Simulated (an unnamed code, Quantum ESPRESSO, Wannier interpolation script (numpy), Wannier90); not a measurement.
# Do two codes agree on the Hall response of InTe?, part 2 of 2

Aim: run one cell of InTe through two programs and see how far the Hall conductivities agree.

unnamed code, and Quantum ESPRESSO with Wannier90; PBE, plane waves, spinors with spin–orbit coupling; Wannier interpolation.

So far. Step 4 (Sums over the zone): On the meshes from coarse to fine the spin Hall component z:xy at 300 K reads 61, 61 and 61 (hbar/e) S/cm. The last step changes it by under 1 %, so at the Fermi energy the sum has settled for this model. Step 5 (The state with spin–orbit coupling, Quantum ESPRESSO): The run, held to time reversal, converged; its Fermi energy lies at 10.05 eV on this program's zero.

## Step 9: Interpolation on dense meshes

Level of this step: Wannier interpolation of PBE plane-wave DFT on spinors with spin-orbit coupling, PseudoDojo norm-conserving fully relativistic potentials; rigid bands, intrinsic parts (Wannier interpolation script (numpy)).

The same sums are made on Wannier90's model.

A script takes Wannier90's subspace and gauge as they are, with no iterations of its own, and reads the exact spin matrices. Pairs of states closer than 0.02 eV are damped in the spin and orbital sums (the key broadening serves the optics alone). Meshes are rounded to multiples of the Wannier mesh, and the results are averaged over the point group, which imposes its zeros and equalities. 

berry.in reads:

```
seed = w
model = wannier90
reduce_mesh = true
fermi_energy = 10.05205
temperature = 300
threads = 4
electrons = 9
meshes = 28 28 28  60 60 60  88 88 88
outer_window = -2.62 18.28
frozen_window = -2.62 12.26
broadening = 0.1
```

Command:

```console
python berry.py berry.in
```

The program printed:

```text
Wannier interpolation of Berry-phase quantities

 bands 26, functions 16, k-points 64 (4 4 4), neighbours 8
 states in the outer window: 16 to 24; frozen: 10 to 12
 subspace: Omega_I = 32.6964 A^2 [...]; least singular value of the projections 7.62e-12; [...]; share on the trial orbitals 0.9844
 total spread 49.1368 A^2
   n      centre (A)                     spread (A^2)
   1   -0.0081    0.0010   -0.0049     1.9012
   2   -0.0011    0.0001   -0.0024     1.9030
   3    0.0012    0.0029    0.0053     4.4491
   4   -0.0020   -0.0006    0.0028     4.4304
   5    0.0119   -0.0026   -0.0025     4.2415
   6    0.0013   -0.0014    0.0028     4.4170
[...]
sums are averaged over 96 operations of the point group (48 with time reversal)
 Fermi level of the model for 9 electrons at 300 K: 10.1228 eV (+71 meV from the typed one)
 model ready after 1 s

 anomalous Hall conductivity at the Fermi level (S/cm)
   mesh            T = 0: yz          zx          xy    |  T: yz          zx          xy       seconds   points summed
   28   28   28          0.0         0.0         0.0  |         0.0         0.0         0.0       3.0     21952
   60   60   60          0.0         0.0         0.0  |         0.0         0.0         0.0       1.2      7680
   88   88   88          0.0         0.0         0.0  |         0.0         0.0         0.0       3.0     20992
 mesh 28 28 28: spin Hall z:xy x:yz y:zx      67.0      67.0      67.0; orbital    -735.5    -735.5    -735.5; Nernst   0.000   0.000   0.000
 mesh 60 60 60: spin Hall z:xy x:yz y:zx      55.6      55.6      55.6; orbital    -741.1    -741.1    -741.1; Nernst   0.000   0.000   0.000
 mesh 88 88 88: spin Hall z:xy x:yz y:zx      48.3      48.3      48.3; orbital    -740.8    -740.8    -740.8; Nernst   0.000   0.000   0.000
 largest part removed by the averaging on the shifted mesh 28 28 28 (noise of model and mesh): ahc 2, shc 118, ohc 23

 at the Fermi level, T = 300 K: states below 9.001, density of states 0.918 /eV a cell
[...]
plasma energies xx yy zz (eV):    6.673    6.673    6.673
[...]
spin Hall conductivity ((hbar/e) S/cm); rows current, columns field
   x         0.0        0.0        0.0
             0.0        0.0       48.3
             0.0      -48.3        0.0
   y         0.0        0.0      -48.3
             0.0        0.0        0.0
            48.3        0.0        0.0
   z         0.0       48.3        0.0
           -48.3        0.0        0.0
             0.0        0.0        0.0
 orbital (atom-centred) Hall conductivity ((hbar/e) S/cm); rows current, columns field
   x         0.0        0.0        0.0
             0.0        0.0     -740.8
             0.0      740.8        0.0
   y         0.0        0.0      740.8
             0.0        0.0        0.0
          -740.8        0.0        0.0
   z         0.0     -740.8        0.0
           740.8        0.0        0.0
             0.0        0.0        0.0
[...]
done after 8 s
```

It took 8.7 s on 4 threads of Intel Xeon Platinum 8488C (Sapphire Rapids), shared host; peak memory 0.12 GiB.

Counting electrons on the dense mesh moves the Fermi energy by +71 meV from the typed one; the mesh and smearing of the self-consistent run and the miss of the model all enter. All sums of the script use the moved value.

The model follows the run's bands within 1.5 eV of the Fermi energy to 50 meV r.m.s. and 237 meV at worst, inside the 50 and 400 meV that were set as limits.

On the meshes from coarse to fine the spin Hall component z:xy at 300 K reads 67, 56 and 48 (hbar/e) S/cm. The last step changes it by about 15 %, so the sum is not converged.

## Step 10: The two chains compared

Potentials: PAW in the unnamed code, norm-conserving in Quantum ESPRESSO. Cutoffs 420 and 734.7 eV, self-consistent meshes 6×6×6 and 6×6×6, smearing 0.05 and 0.05 eV.

| quantity | unnamed code | Quantum ESPRESSO |
| --- | --- | --- |
| spin Hall conductivity ((hbar/e) S/cm) | 61 | 48 |
| miss along the path near the Fermi energy, r.m.s. (eV) | 0.01637 | 0.0497 |

The runs together, line z:xy. Spin Hall conductivity, z:xy against shift of the Fermi energy, zero at the neutral filling; values in (hbar/e) S/cm:

| shift of the Fermi energy (eV) | unnamed code | Quantum ESPRESSO |
| --- | --- | --- |
| -1.50 | 269 | 198 |
| -1.40 | 163 | 136 |
| -1.35 | 99.2 | 105 |
| -1.25 | 64.2 | 20.4 |
| -1.20 | 63.2 | 13.8 |
| -1.10 | 64.3 | 38.6 |
| -1.00 | 65.6 | 52.4 |
| -0.95 | 65.9 | 55.3 |
| -0.85 | 65.9 | 59.5 |
| -0.75 | 65.5 | 60.2 |
| -0.70 | 65.1 | 61.3 |
| -0.60 | 64.3 | 60.5 |
| -0.55 | 63.8 | 58.6 |
| -0.45 | 62.9 | 56.3 |
| -0.35 | 61.9 | 55.1 |
| -0.30 | 61.5 | 52.5 |
| -0.20 | 60.8 | 49.9 |
| -0.10 | 60.4 | 50.8 |
| -0.05 | 60.5 | 46 |
| 0.00 | 60.8 | 48.3 |
| 0.05 | 61.4 | 50.6 |
| 0.10 | 62.5 | 48.2 |
| 0.20 | 67 | 59.4 |
| 0.30 | 75.4 | 73.3 |
| 0.35 | 79.2 | 70.6 |
| 0.45 | 87 | 66.7 |
| 0.55 | 97.1 | 70.7 |
| 0.60 | 103 | 75.3 |
| 0.70 | 118 | 97.1 |
| 0.75 | 127 | 105 |
| 0.85 | 149 | 128 |
| 0.95 | 180 | 145 |
| 1.00 | 201 | 156 |
| 1.10 | 270 | 181 |
| 1.20 | 417 | 231 |
| 1.25 | 503 | 282 |
| 1.35 | 572 | 413 |
| 1.40 | 567 | 434 |
| 1.50 | 464 | 410 |

## Step 11: Results

```
spin Hall conductivity, unnamed          : 61 (hbar/e) S/cm
spin Hall conductivity, Quantum ESPRESSO : 48 (hbar/e) S/cm
```

What this shows: The spin Hall conductivities, 61 and 48, differ by 21 % of the larger, more than the last mesh step of either sum. The cause can lie in the models or in the self-consistent states themselves; these runs don't tell which. In doubt for Quantum ESPRESSO: the spin Hall value (not converged in the mesh; on the coarsest mesh the averaging over the point group removed a part that isn't small against it; a trial orbital is missing at some k-point). Over the scan the two curves (z:xy) lie furthest apart at a shift of 1.25 eV (503 against 282), which is 39 % of the larger curve's peak. Both models are summed by one script on like meshes, so this tests the states and the Wannier functions, not the sum. The spin operators differ too: projected for the unnamed code, exact for Quantum ESPRESSO. postw90, at 0 K, on coarse meshes and at the typed Fermi energy (-71 meV from the one used above), gives a spin Hall component z:xy of 67.2 on 36×36×36; sums at 0 K on such meshes scatter, so these are rough checks. The orbital Hall values in the logs, -615 and -741, use the same shells but different trial orbitals. Only the intrinsic part is computed; wherever there are carriers, scattering adds side-jump and skew parts of either sign.

[Logs and program files are shortened in this print: banners, set-up blocks, solver, clock and traceback lines can be left out without a mark of their own.]

[Logs are printed without paths, hosts, clocks, repeated set-up lines and the standing remarks that a program may print on its own settings, such as how far it seeks lower states.]

[Hosts, paths, dates, database ids (printed as entryN), source tags and the programs' standing remarks are cut or masked in the printed files.]

[Where a cell is said to come from a database of computed structures, the database is the Materials Project.]

[Lattice constants of own cells that a recipe calls measured were typed without a cited source.]

[This study's Quantum ESPRESSO runs used version 7.5.]
